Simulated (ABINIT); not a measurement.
# Barium (Im-3m): electron-phonon coupling, part 2 of 5

How strong is the electron-phonon coupling in Barium (Im-3m)?

ABINIT 10.8.3; DFT PBEsol, scalar-relativistic, plane waves, PseudoDojo norm-conserving pseudopotentials.

So far. Step 3 (Relaxing the cell and atoms): The volume changes by -7.1 % in this run and stands -7.1 % from the first cell. The relaxed cell has a = 4.891 Å (conventional setting).

The database entry behind the starting cell differs from later determinations by our own check (0.1 to 0.3 % short, probably kX units), so it need not match the best structure at ambient conditions.

## (5) Zone-centre response

At q = 0 one unit cell holds all displacements. The response is solved for single atoms along the cell's directions, and symmetry skips those that follow from others. The crystal is treated as a metal, which screens a static field, so no field response is asked.

Contents of dfpt_gamma.abi:

```

# common to the responses
getwfk_filepath "gso_WFK"
kptopt 2
nqpt 1
qpt 0.0 0.0 0.0
asr 0
chneut 0

# displacements
rfphon 1
rfatpol 1 1
rfdir 1 1 1
tolvrs 1.0d-10
prtwf 0
prtpot 1

# basis, mesh and filling
ecut 21.5
ngkpt 8 8 8
nshiftk 1
shiftk 0.0 0.0 0.0
istwfk *1
occopt 7
tsmear 0.01
nband 11
nstep 100
diemac 1000000.0
prtebands 0
prtgsr 0

# cell and atoms
acell 3*1.0 Angstrom
rprim 
    -2.445459851 2.445459851 2.445459851
    2.445459851 -2.445459851 2.445459851
    2.445459851 2.445459851 -2.445459851
ntypat 1
znucl 56
natom 1
typat 1
xred 
    0.0 0.0 0.0
pp_dirpath "./pseudo"
pseudos "Ba.upf"
```

Run with:

```bash
OMP_NUM_THREADS=1 mpirun -n 4 abinit dfpt_gamma.abi > dfpt_gamma.log
```

Numbers of over 12 decimals in the logs are rounded to 6 here.

dfpt_gamma.abo, the main output file:

```text
[banners, grids, parts of the stress and lines that vanish by symmetry left out]
- input  file    -> dfpt_gamma.abi
- output file    -> dfpt_gamma.abo
- root for input  files -> dfpt_gammai
- root for output files -> dfpt_gammao

 Symmetries : space group Im -3 m (#229); Bravais cI (body-center cubic)
================================================================================
 Values of the parameters that define the memory need of the present run (RF).
     intxc =       0      iscf =       7    lmnmax =       6     lnmax =       6
     mgfft =      36  mpssoang =       3    mqgrid =    3001     natom =       1
  nloc_mem =       1    nspden =       1   nspinor =       1    nsppol =       1
      nsym =      48    n1xccc =    2501    ntypat =       1    occopt =       7
   xclevel =       2
-    mband =          11        mffmem =           1         mkmem =          65
-   mkqmem =          65        mk1mem =          65           mpw =        1926
      nfft =       46656          nkpt =         260
- my_mband =          11
================================================================================
================================================================================

--------------------------------------------------------------------------------
------------- Echo of variables that govern the present computation ------------
--------------------------------------------------------------------------------
-
- outvars: echo of selected default values
-   iomode0 =  0 , fftalg0 =312 , wfoptalg0 =  0
-
- outvars: echo of global parameters not present in the input file
-  max_nthreads =    1
-
 -outvars: echo values of preprocessed input variables --------
            acell      1.8897261259E+00  1.8897261259E+00  1.8897261259E+00 Bohr
              amu      1.37327000E+02
              asr           0
           chneut           0
             ecut      2.15000000E+01 Hartree
-          fftalg         312
           istwfk        1    0    0    0    1    0    0    0    0    0
                         0    0    0    0    0    0    0    0    0    0
                         0    0    0    0    0    0    0    0    0    1
                         0    0    0    1    0    0    0    0    0    0
                         0    0    0    0    0    0    0    0    0    0
                       outvar_i_n : Printing only first  50 k-points.
              ixc     -116133
              kpt      0.00000000E+00  0.00000000E+00  0.00000000E+00
                       1.25000000E-01  0.00000000E+00  0.00000000E+00
                       2.50000000E-01  0.00000000E+00  0.00000000E+00
                       3.75000000E-01  0.00000000E+00  0.00000000E+00
                       [...]
                       outvar_i_n : Printing only first  50 k-points.
           kptopt           2
         kptrlatt        8    0    0      0    8    0      0    0    8
          kptrlen      6.40339096E+01
P           mkmem          65
P          mkqmem          65
P          mk1mem          65
            natom           1
            nband          11
           nbdbuf           2
            ngfft          36      36      36
             nkpt         260
             nqpt           1
            nstep         100
             nsym          48
           ntypat           1
              occ      2.000000  2.000000  2.000000  2.000000  2.000000  0.000000
                       0.000000  0.000000  0.000000  0.000000  0.000000
                       2.000000  2.000000  2.000000  2.000000  2.000000  0.000000
                       0.000000  0.000000  0.000000  0.000000  0.000000
                       [...]
                       prtocc : prtvol=0, do not print more k-points.
           occopt           7
        optdriver           1
        prtebands           0
           prtgsr           0
           prtpot           1
            prtwf           0
           rfphon           1
            rprim     -2.4454598510E+00  2.4454598510E+00  2.4454598510E+00
                       2.4454598510E+00 -2.4454598510E+00  2.4454598510E+00
                       2.4454598510E+00  2.4454598510E+00 -2.4454598510E+00
          spgroup         229
           symrel      1  0  0   0  1  0   0  0  1      -1  0  0   0 -1  0   0  0 -1
                      -1 -1 -1   0  0  1   0  1  0       1  1  1   0  0 -1   0 -1  0
                       0  1  0   1  0  0  -1 -1 -1       0 -1  0  -1  0  0   1  1  1
                       0  0  1  -1 -1 -1   1  0  0       0  0 -1   1  1  1  -1  0  0
                       [...]
           tolvrs      1.00000000E-10
            typat      1
              wtk        0.00195    0.00391    0.00391    0.00391    0.00195    0.00391
                         0.00391    0.00391    0.00391    0.00391    0.00391    0.00391
                         0.00391    0.00391    0.00391    0.00391    0.00391    0.00391
                         0.00391    0.00391    0.00391    0.00391    0.00391    0.00391
                       [...]
                       outvars : Printing only first  50 k-points.
            znucl       56.00000

================================================================================

 chkinp: Checking input parameters for consistency.

================================================================================
== DATASET  1 ==================================================================
-   mpi_nproc: 4, omp_nthreads: 1 (-1 if OMP is not activated)

--- !DatasetInfo
iteration_state: {dtset: 1, }
dimensions: {natom: 1, nkpt: 260, mband: 11, nsppol: 1, nspinor: 1, nspden: 1, mpw: 1926, }
cutoff_energies: {ecut:  21.5, pawecutdg:  -1.0, }
electrons: {nelect:   1.00000000E+01, charge:   0.00000000E+00, occopt:   7.00000000E+00, tsmear:   1.00000000E-02, }
meta: {optdriver: 1, rfphon: 1, }
...

 mkfilename: getwfk from: gso_WFK

 Real(R)+Recip(G) space primitive vectors, cartesian coordinates (Bohr,Bohr^-1):
 R(1)= -4.6212494  4.6212494  4.6212494  G(1)=  0.0000000  0.1081958  0.1081958
 R(2)=  4.6212494 -4.6212494  4.6212494  G(2)=  0.1081958  0.0000000  0.1081958
 R(3)=  4.6212494  4.6212494 -4.6212494  G(3)=  0.1081958  0.1081958  0.0000000
 Unit cell volume ucvol=  3.9476460E+02 bohr^3
 Angles (23,13,12)=  1.09471221E+02  1.09471221E+02  1.09471221E+02 degrees
 setup1 : take into account q-point for computing boxcut.

 getcut: wavevector=  0.0000  0.0000  0.0000  ngfft=  36  36  36
         ecut(hartree)=     21.500   => boxcut(ratio)=   2.15476

--- Pseudopotential description ------------------------------------------------
- pspini: atom type   1  psp file is ./pseudo/Ba.upf

   2.63741813E+02                                ecore*ucvol(ha*bohr**3)
--------------------------------------------------------------------------------

 ==>  initialize data related to q vector <==

 The list of irreducible perturbations for this q vector is:
    1)    idir= 1    ipert=   1

================================================================================

 The perturbation idir=   2  ipert=   1 is
 symmetric of a previously calculated perturbation.
 So, its SCF calculation is not needed.

 The perturbation idir=   3  ipert=   1 is
 symmetric of a previously calculated perturbation.
 So, its SCF calculation is not needed.

--------------------------------------------------------------------------------
 Perturbation wavevector (in red.coord.)   0.000000  0.000000  0.000000
 Perturbation : displacement of atom   1   along direction   1
 Found     6 symmetries that leave the perturbation invariant.
 symkpt : the number of k-points, thanks to the symmetries,
 is reduced to    65 .

--------------------------------------------------------------------------------

--------------------------------------------------------------------------------

 dfpt_looppert : total number of electrons, from k and k+q
  fully or partially occupied states are    1.000000E+01 and    1.000000E+01.
 Initialisation of the first-order wave-functions :
  ireadwf=   0

--- !BeginCycle
iteration_state: {dtset: 1, }
solver: {iscf: 7, nstep: 100, nline: 4, wfoptalg: 0, }
tolerances: {tolvrs: 1.00E-10, }
...

     iter   2DEtotal(Ha)        deltaE(Ha) residm    vres2
-ETOT  1  0.136058     -8.129E+02 1.847E+00 4.838E+01
 ETOT  2  1.71945841651677E-03 -1.343E-01 4.544E-02 2.982E+00
 ETOT  3  5.19946860265463E-04 -1.200E-03 2.315E-04 1.731E-01
 ETOT  4  4.66132795111207E-04 -5.381E-05 3.778E-04 8.668E-03
 ETOT  5  4.64473617569183E-04 -1.659E-06 7.783E-06 4.123E-04
 ETOT  6  4.64358987699143E-04 -1.146E-07 1.702E-05 3.235E-06
 ETOT  7  4.64358028864353E-04 -9.588E-10 4.625E-07 1.164E-08
 ETOT  8  4.64358032161272E-04  3.297E-12 8.954E-07 2.096E-10
 ETOT  9  4.64358023862133E-04 -8.299E-12 5.679E-08 1.527E-12

 At SCF step    9       vres2   =  1.53E-12 < tolvrs=  1.00E-10 =>converged.
================================================================================

 ----iterations are completed or convergence reached----

 Mean square residual over all n,k,spin=   13.441E-11; max=  56.786E-09

 Thirteen components of 2nd-order total energy (hartree) are
 1,2,3: 0th-order hamiltonian combined with 1st-order wavefunctions
     kin0=   5.51878764E+02 eigvalue=   7.62932280E+01  local=  -4.16182139E+02
 4,5,6: 1st-order hamiltonian combined with 1st and 0th-order wfs
 loc psp =  -6.79195676E+02  Hartree=   2.10718135E+02     xc=  -6.73884218E+01
 note that "loc psp" includes a xc core correction that could be resolved
 7,8,9: eventually, occupation + non-local contributions
    edocc=   1.15393825E+02     enl0=   3.42356375E+02   enl1=  -9.46943857E+02
 1-9 gives the relaxation energy (to be shifted if some occ is /=2.0)
   erelax=  -8.13069767E+02
 10,11,12 Non-relaxation  contributions : frozen-wavefunctions and Ewald
 fr.local=   3.50637141E+02 fr.nonlo=   4.73472285E+02  Ewald=   0.00000000E+00
 13,14 Frozen wf xc core corrections (1) and (2)
 frxc 1  =  -8.53966300E+01  frxc 2 =   7.43574350E+01
 Resulting in :
 2DEtotal=    0.4643580239E-03 Ha. Also 2DEtotal=    0.126358255437E-01 eV
    (2DErelax=   -8.1306976661E+02 Ha. 2DEnonrelax=    8.1307023097E+02 Ha)
    (  non-var. 2DEtotal :    4.6421542703E-04 Ha)

================================================================================

 ---- first-order wavefunction calculations are completed ----

 ==> Compute Derivative Database <==

  2nd-order matrix (non-cartesian coordinates, masses not included,
   asr not included )
     j1       j2             matrix element
  dir pert dir pert     real part     imaginary part

   1    1   1    1         0.0004642091         0.0000000000
   1    1   2    1        -0.0001547364         0.0000000000
   1    1   3    1        -0.0001547364         0.0000000000
   1    1   2    3         0.0000000000         0.0000000000
   1    1   3    3         0.0000000000         0.0000000000

   2    1   1    1        -0.0001547364         0.0000000000
   2    1   2    1         0.0004642091         0.0000000000
   2    1   3    1        -0.0001547364         0.0000000000
   2    1   1    3         0.0000000000         0.0000000000
   2    1   3    3         0.0000000000         0.0000000000

   3    1   1    1        -0.0001547364         0.0000000000
   3    1   2    1        -0.0001547364         0.0000000000
   3    1   3    1         0.0004642091         0.0000000000
   3    1   1    3         0.0000000000         0.0000000000
   3    1   2    3         0.0000000000         0.0000000000

   1    3   2    1         0.0000000000         0.0000000000
   1    3   3    1         0.0000000000         0.0000000000

   2    3   1    1         0.0000000000         0.0000000000
   2    3   3    1         0.0000000000         0.0000000000

   3    3   1    1         0.0000000000         0.0000000000
   3    3   2    1         0.0000000000         0.0000000000

  Dynamical matrix, in cartesian coordinates,
   if specified in the inputs, asr has been imposed
     j1       j2             matrix element
  dir pert dir pert     real part    imaginary part

   1    1   1    1         0.0000072456         0.0000000000
   1    1   2    1         0.0000000000         0.0000000000
   1    1   3    1         0.0000000000         0.0000000000

   2    1   1    1         0.0000000000         0.0000000000
   2    1   2    1         0.0000072456         0.0000000000
   2    1   3    1         0.0000000000         0.0000000000

   3    1   1    1         0.0000000000         0.0000000000
   3    1   2    1         0.0000000000         0.0000000000
   3    1   3    1         0.0000072456         0.0000000000

  Phonon wavevector (reduced coordinates) :  0.00000  0.00000  0.00000
 Phonon energies in Hartree :
   5.379957E-06  5.379957E-06  5.379957E-06
 Phonon frequencies in cm-1    :
-  1.180764E+00  1.180764E+00  1.180764E+00

== END DATASET(S) ==============================================================
================================================================================

 -outvars: echo values of variables after computation
            acell      1.8897261259E+00  1.8897261259E+00  1.8897261259E+00 Bohr
           etotal      4.6435802386E-04
            fcart      0.0000000000E+00  0.0000000000E+00  0.0000000000E+00
           strten      0.0000000000E+00  0.0000000000E+00  0.0000000000E+00
================================================================================
```

Wall time 9.5 s (4 MPI ranks of AMD EPYC 9R14 (Zen 4), shared host); 37 s of CPU time.

With one atom there are acoustic modes alone, which should vanish; they come out at 1.18 cm⁻¹ in size, the error that the sum rule removes later.

## (6) Linear response on the mesh

Linear response treats each wavevector of the 4×4×4 mesh in the unit cell; the first-order potentials are kept for the electron-phonon matrix elements.

Contents of dfpt_q.abi:

```
ndtset 7

# wavevectors
qpt1 0.25 0.0 0.0
qpt2 0.5 0.0 0.0
qpt3 0.25 0.25 0.0
qpt4 0.25 0.25 0.25
qpt5 -0.25 0.25 0.25
qpt6 0.5 0.5 0.25
qpt7 0.5 0.5 0.5

# displacements
getwfk_filepath "gso_WFK"
getwfq_filepath "gso_WFK"
kptopt 3
nqpt 1
rfphon 1
rfatpol 1 1
rfdir 1 1 1
tolvrs 1.0d-10
prtwf 0
prtpot 1

# basis, mesh and filling
ecut 21.5
ngkpt 8 8 8
nshiftk 1
shiftk 0.0 0.0 0.0
istwfk *1
occopt 7
tsmear 0.01
nband 11
nstep 100
diemac 1000000.0
prtebands 0
prtgsr 0

# cell and atoms
acell 3*1.0 Angstrom
rprim 
    -2.445459851 2.445459851 2.445459851
    2.445459851 -2.445459851 2.445459851
    2.445459851 2.445459851 -2.445459851
ntypat 1
znucl 56
natom 1
typat 1
xred 
    0.0 0.0 0.0
pp_dirpath "./pseudo"
pseudos "Ba.upf"
```

Run with:

```bash
OMP_NUM_THREADS=1 mpirun -n 4 abinit dfpt_q.abi > dfpt_q.log
```

dfpt_q.abo, the main output file:

```text
[banners, grids, parts of the stress and lines that vanish by symmetry left out]
- input  file    -> dfpt_q.abi
- output file    -> dfpt_q.abo
- root for input  files -> dfpt_qi
[...]
DATASET    1 : space group Im -3 m (#229); Bravais cI (body-center cubic)
[...]
nfft =       46656          nkpt =         512
[...]
DATASET    2 : space group Im -3 m (#229); Bravais cI (body-center cubic)
[...]
nfft =       46656          nkpt =         512
[...]
DATASET    3 : space group Im -3 m (#229); Bravais cI (body-center cubic)
[...]
nfft =       46656          nkpt =         512
[...]
DATASET    4 : space group Im -3 m (#229); Bravais cI (body-center cubic)
[...]
nfft =       46656          nkpt =         512
[...]
DATASET    5 : space group Im -3 m (#229); Bravais cI (body-center cubic)
[...]
nfft =       46656          nkpt =         512
[...]
DATASET    6 : space group Im -3 m (#229); Bravais cI (body-center cubic)
[...]
nfft =       46656          nkpt =         512
[...]
DATASET    7 : space group Im -3 m (#229); Bravais cI (body-center cubic)
[...]
nfft =       46656          nkpt =         512
[...]
== DATASET  1 ==================================================================
[...]
cutoff_energies: {ecut:  21.5, pawecutdg:  -1.0, }
[...]
Perturbation : displacement of atom   1   along direction   1
[...]
-ETOT  1   26.801980925467     -9.171E+02 1.837E+00 6.690E+05
 ETOT  2   5.637862     -2.116E+01 1.219E-02 1.247E+05
 ETOT  3  0.778285     -4.860E+00 1.287E-03 1.791E+01
 ETOT  4  0.776023     -2.262E-03 3.243E-04 3.395E+00
 ETOT  5  0.775800     -2.229E-04 2.514E-06 2.786E-02
[...]
At SCF step   11       vres2   =  3.34E-11 < tolvrs=  1.00E-10 =>converged.
[...]
Perturbation : displacement of atom   1   along direction   2
[...]
-ETOT  1  0.353265     -8.179E+02 1.852E+00 4.831E+01
[...]
At SCF step   10       vres2   =  2.07E-11 < tolvrs=  1.00E-10 =>converged.
[...]
Phonon wavevector (reduced coordinates) :  0.25000  0.00000  0.00000
 Phonon energies in Hartree :
[...]
Phonon frequencies in cm-1    :
-  1.788137E+01  3.674365E+01  5.310201E+01
[...]
== DATASET  2 ==================================================================
[...]
cutoff_energies: {ecut:  21.5, pawecutdg:  -1.0, }
[...]
Perturbation : displacement of atom   1   along direction   1
[...]
-ETOT  1   6.391203     -9.321E+02 1.851E+00 3.042E+04
[...]
At SCF step   11       vres2   =  3.85E-12 < tolvrs=  1.00E-10 =>converged.
[...]
Perturbation : displacement of atom   1   along direction   2
[...]
-ETOT  1  0.570159     -8.230E+02 1.823E+00 5.925E+01
[...]
At SCF step    9       vres2   =  8.67E-11 < tolvrs=  1.00E-10 =>converged.
[...]
Phonon wavevector (reduced coordinates) :  0.50000  0.00000  0.00000
 Phonon energies in Hartree :
[...]
Phonon frequencies in cm-1    :
-  2.434200E+01  5.238692E+01  7.869549E+01
[...]
== DATASET  3 ==================================================================
[...]
cutoff_energies: {ecut:  21.5, pawecutdg:  -1.0, }
[...]
Perturbation : displacement of atom   1   along direction   1
[...]
-ETOT  1   3.501700     -8.732E+02 1.837E+00 1.962E+04
[...]
Perturbation : displacement of atom   1   along direction   3
[...]
-ETOT  1  0.608735     -8.231E+02 1.814E+00 1.310E+02
[...]
Phonon wavevector (reduced coordinates) :  0.25000  0.25000  0.00000
 Phonon energies in Hartree :
[...]
Phonon frequencies in cm-1    :
-  3.569647E+01  5.542445E+01  7.146315E+01
[...]
== DATASET  4 ==================================================================
[...]
cutoff_energies: {ecut:  21.5, pawecutdg:  -1.0, }
[...]
Perturbation : displacement of atom   1   along direction   1
[...]
-ETOT  1   2.149330     -8.789E+02 1.844E+00 3.949E+03
[...]
Phonon wavevector (reduced coordinates) :  0.25000  0.25000  0.25000
 Phonon energies in Hartree :
[...]
Phonon frequencies in cm-1    :
-  5.925087E+01  5.925087E+01  5.925087E+01
[...]
== DATASET  5 ==================================================================
[...]
cutoff_energies: {ecut:  21.5, pawecutdg:  -1.0, }
[...]
Perturbation : displacement of atom   1   along direction   1
[...]
-ETOT  1   8.241426     -8.728E+02 1.833E+00 9.418E+04
[...]
Phonon wavevector (reduced coordinates) : -0.25000  0.25000  0.25000
 Phonon energies in Hartree :
[...]
Phonon frequencies in cm-1    :
-  4.897807E+01  5.179739E+01  5.179739E+01
[...]
== DATASET  6 ==================================================================
[...]
cutoff_energies: {ecut:  21.5, pawecutdg:  -1.0, }
[...]
Perturbation : displacement of atom   1   along direction   1
[...]
-ETOT  1   3.111205     -9.033E+02 1.844E+00 6.807E+03
[...]
Perturbation : displacement of atom   1   along direction   3
[...]
-ETOT  1   1.611340     -8.541E+02 1.819E+00 3.098E+03
[...]
At SCF step   10       vres2   =  3.32E-11 < tolvrs=  1.00E-10 =>converged.
[...]
Phonon wavevector (reduced coordinates) :  0.50000  0.50000  0.25000
 Phonon energies in Hartree :
[...]
Phonon frequencies in cm-1    :
-  4.680565E+01  6.347165E+01  7.644603E+01
[...]
== DATASET  7 ==================================================================
[...]
cutoff_energies: {ecut:  21.5, pawecutdg:  -1.0, }
[...]
Perturbation : displacement of atom   1   along direction   1
[...]
-ETOT  1   2.065217     -8.790E+02 1.830E+00 2.585E+02
[...]
ETOT  8   1.891406     -4.479E-11 1.206E-12 3.177E-10
 ETOT  9   1.891406      5.230E-12 2.029E-13 6.512E-12
 At SCF step    9       vres2   =  6.51E-12 < tolvrs=  1.00E-10 =>converged.
[...]
Phonon wavevector (reduced coordinates) :  0.50000  0.50000  0.50000
 Phonon energies in Hartree :
[...]
Phonon frequencies in cm-1    :
-  7.537004E+01  7.537004E+01  7.537004E+01
[...]
fcart7     0.0000000000E+00  0.0000000000E+00  0.0000000000E+00
       
================================================================================
```

Elapsed: 8.3 min, on 4 MPI ranks.

This step gave:

```
lowest mode on the q mesh (acoustic ones at the zone centre apart) : 17.88 cm⁻¹
```

Frequencies (cm⁻¹) before the sum rule at the irreducible wavevectors but Γ, which is solved apart; negative means imaginary. Frequencies by wavevector:

```
  q (fractions)  star  mode 1  mode 2  mode 3
       0.25 0 0    12   17.88   36.74    53.1
        0.5 0 0     6   24.34   52.39    78.7
    0.25 0.25 0    24    35.7   55.42   71.46
 0.25 0.25 0.25     2   59.25   59.25   59.25
-0.25 0.25 0.25     6   48.98    51.8    51.8
   0.5 0.5 0.25    12   46.81   63.47   76.45
    0.5 0.5 0.5     1   75.37   75.37   75.37
```

[end of part 2 of 5]

[Host names and launcher messages were left out of these logs when they were recorded.]

[Logs are printed without paths, hosts, clocks, repeated set-up lines and the standing remarks that a program may print on its own settings, such as how far it seeks lower states.]

[Hosts, paths, dates, database ids (printed as entryN), source tags and the programs' standing remarks are cut or masked in the printed files.]
